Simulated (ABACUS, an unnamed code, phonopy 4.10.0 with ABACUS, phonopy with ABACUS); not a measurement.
# CsPbBr3 (Pm-3m): converging finite-displacement phonons, part 2 of 3

Aim: how the phonons of CsPbBr3 (Pm-3m) from displaced cells move with one setting.

ABACUS 3.10.1; DFT LDA, scalar-relativistic, plane waves, PseudoDojo norm-conserving pseudopotentials (first level; the others are named where they enter).

So far, highest optical zone-centre mode (no LO-TO term) (cm⁻¹): step 5 (force constants by phonopy, shift 0.001 Å) 91.3.

## (7) Force constants by phonopy, shift 0.005 Å

Input file phonons.py:

```python
import numpy as np
import phonopy

ph = phonopy.load('phonopy_disp.yaml', produce_fc=False, is_nac=False)
f = np.load('forces.npy')
ph.forces = f - f.mean(axis=1, keepdims=True)
ph.produce_force_constants()
ph.symmetrize_force_constants()
ph.run_qpoints([[0, 0, 0]])
print('THz', np.round(ph.qpoints.frequencies[0], 3))
ph.set_irreps([0, 0, 0], degeneracy_tolerance=0.05)
ph.show_irreps()
```

Launch:

```sh
python phonons.py
```

Log:

```text
THz [-0.867 -0.867 -0.867 -0.533 -0.533 -0.533 -0.    -0.     0.     0.919
  0.919  0.919  2.752  2.752  2.752]

-------------------------------
  Irreducible representations
-------------------------------
q-point: [0. 0. 0.]
Point group: m-3m
Point group at q-point: m-3m

Original rotation matrices:

     1         2         3         4         5         6
 --------  --------  --------  --------  --------  --------
  1  0  0  -1  0  0   0 -1  0   0  1  0  -1  0  0   1  0  0
  0  1  0   0 -1  0   1  0  0  -1  0  0   0 -1  0   0  1  0
  0  0  1   0  0 -1   0  0  1   0  0 -1   0  0  1   0  0 -1

     7         8         9        10        11        12
 --------  --------  --------  --------  --------  --------
[...]
13        14        15        16        17        18
 --------  --------  --------  --------  --------  --------
[...]
37        38        39        40        41        42
[...]
43        44        45        46        47        48
[...]
Transformation matrix:

 1.000  0.000  0.000
 0.000  1.000  0.000
[...]
C2        sgd       C3        S6        C4        S4
[...]
C3        S6        C2        sgd       C3        S6
[...]
C4        S4        C3        S6        C4        S4
[...]
C3        S6        C2        sgd       C3        S6
 --------  --------  --------  --------  --------  --------
[...]
C2        sgd       C3        S6        C4        S4
 --------  --------  --------  --------  --------  --------
[...]
0  0 -1   0  0  1   0  0 -1   0  0  1   0  0 -1   0  0  1
  0 -1  0   0  1  0  -1  0  0   1  0  0   0  1  0   0 -1  0

Character table:

  1 (  -0.867): T1u
    ( 3,   0.0) ( 3, 180.0) ( 1,   0.0) ( 1, 180.0) ( 1, 180.0) ( 1,   0.0)
    ( 1,   0.0) ( 1, 180.0) ( 1, 180.0) ( 1,   0.0) ( 1, 180.0) ( 1,   0.0)
    ( 1, 180.0) ( 1,   0.0) ( 1, 180.0) ( 1,   0.0) ( 0,   0.0) ( 0,   0.0)
[...]
4 (  -0.533): T2u
[...]
7 (   0.000): T1u
[...]
10 (   0.919): T1u
[...]
13 (   2.752): T1u
[...]
( 0,   0.0) ( 0,   0.0) ( 1, 180.0) ( 1,   0.0) ( 0,   0.0) ( 0,   0.0)
    ( 1, 180.0) ( 1,   0.0) ( 0,   0.0) ( 0,   0.0) ( 1,   0.0) ( 1, 180.0)
```

The highest optical mode goes from 91.3 cm⁻¹ in the first run to 91.8 cm⁻¹ in the same cell.

## (8) The two compared: ABACUS LDA PseudoDojo 48, shift 0.001 A and ABACUS LDA PseudoDojo 48, shift 0.005 A

Modes are matched by rank at each shared wavevector, so modes of unlike symmetry can be paired where their order differs.

Numbers from this step:

```yaml
root_mean_square_difference: 1.15 cm⁻¹
largest_difference: 1.43 cm⁻¹
```

Mode numbers are those of the first run; the acoustic modes at Γ are left out. Frequencies side by side, by row:

| q (reciprocal lattice) | mode | ABACUS LDA PseudoDojo 48, shift 0.001 A (cm⁻¹) | ABACUS LDA PseudoDojo 48, shift 0.005 A (cm⁻¹) |
| --- | --- | --- | --- |
| 0 0 0 | 1 | -27.58 | -28.92 |
| 0 0 0 | 2 | -27.58 | -28.92 |
| 0 0 0 | 3 | -27.58 | -28.92 |
| 0 0 0 | 4 | -18.88 | -17.79 |
| 0 0 0 | 5 | -18.88 | -17.79 |
| 0 0 0 | 6 | -18.88 | -17.79 |
| 0 0 0 | 10 | 32.1 | 30.67 |
| 0 0 0 | 11 | 32.1 | 30.67 |
| 0 0 0 | 12 | 32.1 | 30.67 |
| 0 0 0 | 13 | 91.3 | 91.81 |
| 0 0 0 | 14 | 91.3 | 91.81 |
| 0 0 0 | 15 | 91.3 | 91.81 |

The largest difference on the solved modes is 1.43 cm⁻¹, 1.6 % of the first level's highest frequency.

## (9) Displaced cells, shift 0.05 Å

No relaxation ended before, so this is the starting cell.

Input file forces.py:

```python
import os
import numpy as np
from ase.io import read, write
import re
import subprocess
from ase.calculators.calculator import Calculator, all_changes
from ase.data import atomic_masses, atomic_numbers
from ase.units import Bohr, GPa
from glob import glob

INPUT = """INPUT_PARAMETERS
calculation scf
basis_type pw
dft_functional lda
ecutwfc 48.0
pseudo_dir ../pseudo
smearing_method gauss
smearing_sigma 0.002
scf_thr 1e-10
scf_nmax 200
mixing_type broyden
mixing_beta 0.5
symmetry 1
cal_force 1
cal_stress 0
"""
KPT = "K_POINTS\n0\nGamma\n4 4 4 0 0 0\n"


class Abacus(Calculator):
    implemented_properties = ['energy', 'free_energy', 'forces', 'stress']

    def calculate(self, atoms=None, properties=None, system_changes=all_changes):
        super().calculate(atoms, properties, system_changes)
        a, d = self.atoms, self.directory
        elements = list(dict.fromkeys(a.symbols))
        stru = 'ATOMIC_SPECIES\n' + ''.join(f'{e} {atomic_masses[atomic_numbers[e]]:.4f} {e}.upf\n' for e in elements)
        stru += f'\nLATTICE_CONSTANT\n{1 / Bohr:.10f}\n\nLATTICE_VECTORS\n' + ''.join('%.10f %.10f %.10f\n' % tuple(v) for v in a.cell)
        stru += '\nATOMIC_POSITIONS\nDirect\n'
        for e in elements:
            x = a.get_scaled_positions(wrap=False)[a.symbols == e]
            stru += f'\n{e}\n0.0\n{len(x)}\n' + ''.join('%.10f %.10f %.10f 1 1 1\n' % tuple(v) for v in x)
        os.makedirs(d, exist_ok=True)
        for name, text in (('INPUT', INPUT), ('KPT', KPT), ('STRU', stru)):
            open(f'{d}/{name}', 'w').write(text)
        subprocess.run('abacus > abacus.out', shell=True, cwd=d, check=True)
        log = open(f'{d}/OUT.ABACUS/running_scf.log').read()
        if 'convergence has not been achieved' in log:
            raise RuntimeError('SCF not converged')
        rows = lambda head, n, k: np.array([l.split()[-3:] for l in log.split(head)[-1].split('\n') if len(l.split()) == k and re.search(r'\d\.\d', l)][:n], float)
        self.results['energy'] = self.results['free_energy'] = float(re.findall(r'!FINAL_ETOT_IS\s+(\S+)', log)[-1])
        self.results['forces'] = rows('TOTAL-FORCE (eV/Angstrom)', len(a), 4)
        if 'TOTAL-STRESS' in log:
            self.results['stress'] = -rows('TOTAL-STRESS (KBAR)', 3, 3).flat[[0, 4, 8, 5, 2, 1]] * 0.1 * GPa


def calculator(label):
    return Abacus(directory=label)

forces = []
for name in sorted(glob('POSCAR-*')):
    atoms = read(name, format='vasp')
    atoms.calc = calculator(name.replace('POSCAR', 'disp'))
    forces.append(atoms.get_forces())
    print(name, 'energy', round(atoms.get_potential_energy(), 6), 'eV  largest force', round(float(abs(forces[-1]).max()), 5), 'eV/A', flush=True)
np.save('forces.npy', np.array(forces))
```

Input file POSCAR:

```
Cs Pb Br
 1.0000000000000000
     5.8700000000000001    0.0000000000000000    0.0000000000000000
     0.0000000000000000    5.8700000000000001    0.0000000000000000
     0.0000000000000000    0.0000000000000000    5.8700000000000001
 Cs  Pb  Br 
   1   1   3
Direct
  0.0000000000000000  0.0000000000000000  0.0000000000000000
  0.5000000000000000  0.5000000000000000  0.5000000000000000
  0.0000000000000000  0.5000000000000000  0.5000000000000000
  0.5000000000000000  0.0000000000000000  0.5000000000000000
  0.5000000000000000  0.5000000000000000  0.0000000000000000
```

Input file displace.py:

```python
import phonopy
from phonopy.interface.calculator import read_crystal_structure, write_supercells_with_displacements

cell, info = read_crystal_structure('POSCAR', interface_mode='vasp')
ph = phonopy.Phonopy(cell, supercell_matrix=[1, 1, 1], primitive_matrix='P')
ph.generate_displacements(distance=0.05)
write_supercells_with_displacements('vasp', ph.supercell, ph.supercells_with_displacements)
ph.save('phonopy_disp.yaml')
print(len(ph.supercells_with_displacements), 'displaced supercells of', len(ph.supercell), 'atoms')
```

Launch:

```sh
python displace.py
OMP_NUM_THREADS=2 python forces.py
```

Log:

```text
Info: Local MPI proc number: 1,OpenMP thread number: 2,Total thread number: 2,Local thread limit: 96
POSCAR-001 energy -3843.863041 eV  largest force 0.00888 eV/A
Info: Local MPI proc number: 1,OpenMP thread number: 2,Total thread number: 2,Local thread limit: 96
POSCAR-002 energy -3843.86069 eV  largest force 0.08808 eV/A
Info: Local MPI proc number: 1,OpenMP thread number: 2,Total thread number: 2,Local thread limit: 96
POSCAR-003 energy -3843.861695 eV  largest force 0.06981 eV/A
```

The largest force components lie between 0.0089 and 0.088 eV/Å.

## (10) Force constants by phonopy, shift 0.05 Å

phonons.py is that of step 7.

Launch:

```sh
python phonons.py
```

Log:

```text
THz [-0.869 -0.869 -0.869 -0.54  -0.54  -0.54  -0.    -0.     0.     0.931
  0.931  0.931  2.78   2.78   2.78 ]

-------------------------------
  Irreducible representations
-------------------------------
q-point: [0. 0. 0.]
Point group: m-3m
Point group at q-point: m-3m

Original rotation matrices:

     1         2         3         4         5         6
 --------  --------  --------  --------  --------  --------
  1  0  0  -1  0  0   0 -1  0   0  1  0  -1  0  0   1  0  0
  0  1  0   0 -1  0   1  0  0  -1  0  0   0 -1  0   0  1  0
  0  0  1   0  0 -1   0  0  1   0  0 -1   0  0  1   0  0 -1

     7         8         9        10        11        12
 --------  --------  --------  --------  --------  --------
[...]
13        14        15        16        17        18
 --------  --------  --------  --------  --------  --------
[...]
37        38        39        40        41        42
[...]
43        44        45        46        47        48
[...]
Transformation matrix:

 1.000  0.000  0.000
 0.000  1.000  0.000
[...]
C2        sgd       C3        S6        C4        S4
[...]
C3        S6        C2        sgd       C3        S6
[...]
C4        S4        C3        S6        C4        S4
[...]
C3        S6        C2        sgd       C3        S6
 --------  --------  --------  --------  --------  --------
[...]
C2        sgd       C3        S6        C4        S4
 --------  --------  --------  --------  --------  --------
[...]
0  0 -1   0  0  1   0  0 -1   0  0  1   0  0 -1   0  0  1
  0 -1  0   0  1  0  -1  0  0   1  0  0   0  1  0   0 -1  0

Character table:

  1 (  -0.869): T1u
    ( 3,   0.0) ( 3, 180.0) ( 1,   0.0) ( 1, 180.0) ( 1, 180.0) ( 1,   0.0)
    ( 1,   0.0) ( 1, 180.0) ( 1, 180.0) ( 1,   0.0) ( 1, 180.0) ( 1,   0.0)
    ( 1, 180.0) ( 1,   0.0) ( 1, 180.0) ( 1,   0.0) ( 0,   0.0) ( 0,   0.0)
[...]
4 (  -0.540): T2u
[...]
7 (  -0.000): T1u
[...]
10 (   0.931): T1u
[...]
13 (   2.780): T1u
[...]
( 0,   0.0) ( 0,   0.0) ( 1, 180.0) ( 1,   0.0) ( 0,   0.0) ( 0,   0.0)
    ( 1, 180.0) ( 1,   0.0) ( 0,   0.0) ( 0,   0.0) ( 1,   0.0) ( 1, 180.0)
```

The highest optical mode goes from 91.3 cm⁻¹ in the first run to 92.7 cm⁻¹ in the same cell.

## (11) The two compared: ABACUS LDA PseudoDojo 48, shift 0.001 A and ABACUS LDA PseudoDojo 48, shift 0.05 A

Modes are paired by rank here, not by symmetry.

Worked out from the results:

```yaml
root_mean_square_difference: 1.21 cm⁻¹
```

Mode numbers are those of the first run; the acoustic modes at Γ are left out. Frequencies side by side, by row:

```csv
q (reciprocal lattice),mode,"ABACUS LDA PseudoDojo 48, shift 0.001 A (cm⁻¹)","ABACUS LDA PseudoDojo 48, shift 0.05 A (cm⁻¹)"
0 0 0,1,-27.58,-28.98
0 0 0,2,-27.58,-28.98
0 0 0,3,-27.58,-28.98
0 0 0,4,-18.88,-18.01
0 0 0,5,-18.88,-18.01
0 0 0,6,-18.88,-18.01
0 0 0,10,32.1,31.06
0 0 0,11,32.1,31.06
0 0 0,12,32.1,31.06
0 0 0,13,91.3,92.73
0 0 0,14,91.3,92.73
0 0 0,15,91.3,92.73
```

The largest difference on the solved modes is 1.43 cm⁻¹, 1.6 % of the first level's highest frequency.

## (12) Displaced cells, shift 0.1 Å

No relaxation ended before, so this is the starting cell.

forces.py is that of step 9.

POSCAR is that of step 9.

displace.py: that of step 9 with these lines changed.

```diff
@@ -5,3 +5,3 @@
 ph = phonopy.Phonopy(cell, supercell_matrix=[1, 1, 1], primitive_matrix='P')
-ph.generate_displacements(distance=0.05)
+ph.generate_displacements(distance=0.1)
 write_supercells_with_displacements('vasp', ph.supercell, ph.supercells_with_displacements)
```

Launch:

```sh
python displace.py
OMP_NUM_THREADS=2 python forces.py
```

Log:

```text
Info: Local MPI proc number: 1,OpenMP thread number: 2,Total thread number: 2,Local thread limit: 96
POSCAR-001 energy -3843.863512 eV  largest force 0.01759 eV/A
Info: Local MPI proc number: 1,OpenMP thread number: 2,Total thread number: 2,Local thread limit: 96
POSCAR-002 energy -3843.853768 eV  largest force 0.1925 eV/A
Info: Local MPI proc number: 1,OpenMP thread number: 2,Total thread number: 2,Local thread limit: 96
POSCAR-003 energy -3843.858037 eV  largest force 0.14454 eV/A
```

The largest force components lie between 0.018 and 0.19 eV/Å.

## (13) Force constants by phonopy, shift 0.1 Å

phonons.py is that of step 10.

Launch:

```sh
python phonons.py
```

Log:

```text
THz [-0.859 -0.859 -0.859 -0.531 -0.531 -0.531 -0.     0.     0.     0.95
  0.95   0.95   2.853  2.853  2.853]

-------------------------------
  Irreducible representations
-------------------------------
q-point: [0. 0. 0.]
Point group: m-3m
Point group at q-point: m-3m

Original rotation matrices:

     1         2         3         4         5         6
 --------  --------  --------  --------  --------  --------
  1  0  0  -1  0  0   0 -1  0   0  1  0  -1  0  0   1  0  0
  0  1  0   0 -1  0   1  0  0  -1  0  0   0 -1  0   0  1  0
  0  0  1   0  0 -1   0  0  1   0  0 -1   0  0  1   0  0 -1

     7         8         9        10        11        12
 --------  --------  --------  --------  --------  --------
[...]
13        14        15        16        17        18
 --------  --------  --------  --------  --------  --------
[...]
37        38        39        40        41        42
[...]
43        44        45        46        47        48
[...]
Transformation matrix:

 1.000  0.000  0.000
 0.000  1.000  0.000
[...]
C2        sgd       C3        S6        C4        S4
[...]
C3        S6        C2        sgd       C3        S6
[...]
C4        S4        C3        S6        C4        S4
[...]
C3        S6        C2        sgd       C3        S6
 --------  --------  --------  --------  --------  --------
[...]
C2        sgd       C3        S6        C4        S4
 --------  --------  --------  --------  --------  --------
[...]
0  0 -1   0  0  1   0  0 -1   0  0  1   0  0 -1   0  0  1
  0 -1  0   0  1  0  -1  0  0   1  0  0   0  1  0   0 -1  0

Character table:

  1 (  -0.859): T1u
    ( 3,   0.0) ( 3, 180.0) ( 1,   0.0) ( 1, 180.0) ( 1, 180.0) ( 1,   0.0)
    ( 1,   0.0) ( 1, 180.0) ( 1, 180.0) ( 1,   0.0) ( 1, 180.0) ( 1,   0.0)
    ( 1, 180.0) ( 1,   0.0) ( 1, 180.0) ( 1,   0.0) ( 0,   0.0) ( 0,   0.0)
[...]
4 (  -0.531): T2u
[...]
7 (   0.000): T1u
[...]
10 (   0.950): T1u
[...]
13 (   2.853): T1u
[...]
( 0,   0.0) ( 0,   0.0) ( 1, 180.0) ( 1,   0.0) ( 0,   0.0) ( 0,   0.0)
    ( 1, 180.0) ( 1,   0.0) ( 0,   0.0) ( 0,   0.0) ( 1,   0.0) ( 1, 180.0)
```

The highest optical mode goes from 91 cm⁻¹ in the first run to 95 cm⁻¹ in the same cell.

## (14) Side by side: ABACUS LDA PseudoDojo 48, shift 0.001 A and ABACUS LDA PseudoDojo 48, shift 0.1 A

Numbers from this step:

```
root-mean-square difference : 2.1 cm⁻¹
largest difference          : 3.87 cm⁻¹
```

Optical modes, paired by symmetry label. Frequencies side by side, by row:

```csv
q (reciprocal lattice),mode,"ABACUS LDA PseudoDojo 48, shift 0.001 A (cm⁻¹)","ABACUS LDA PseudoDojo 48, shift 0.1 A (cm⁻¹)"
0 0 0,1,-27.58,-28.64
0 0 0,2,-27.58,-28.64
0 0 0,3,-27.58,-28.64
0 0 0,4,-18.88,-17.7
0 0 0,5,-18.88,-17.7
0 0 0,6,-18.88,-17.7
0 0 0,10,32.1,31.7
0 0 0,11,32.1,31.7
0 0 0,12,32.1,31.7
0 0 0,13,91.3,95.17
0 0 0,14,91.3,95.17
0 0 0,15,91.3,95.17
```

The largest difference on the solved modes is 3.9 cm⁻¹, 4.2 % of the first level's highest frequency, on a mode that goes from 91 to 95 cm⁻¹.

(Part 2 of 3 ends here.)

[Host names and launcher messages were left out of these logs when they were recorded.]

[Logs are printed without paths, hosts, clocks, repeated set-up lines and the standing remarks that a program may print on its own settings, such as how far it seeks lower states.]

[Hosts, paths, dates, database ids (printed as entryN), source tags and the programs' standing remarks are cut or masked in the printed files.]
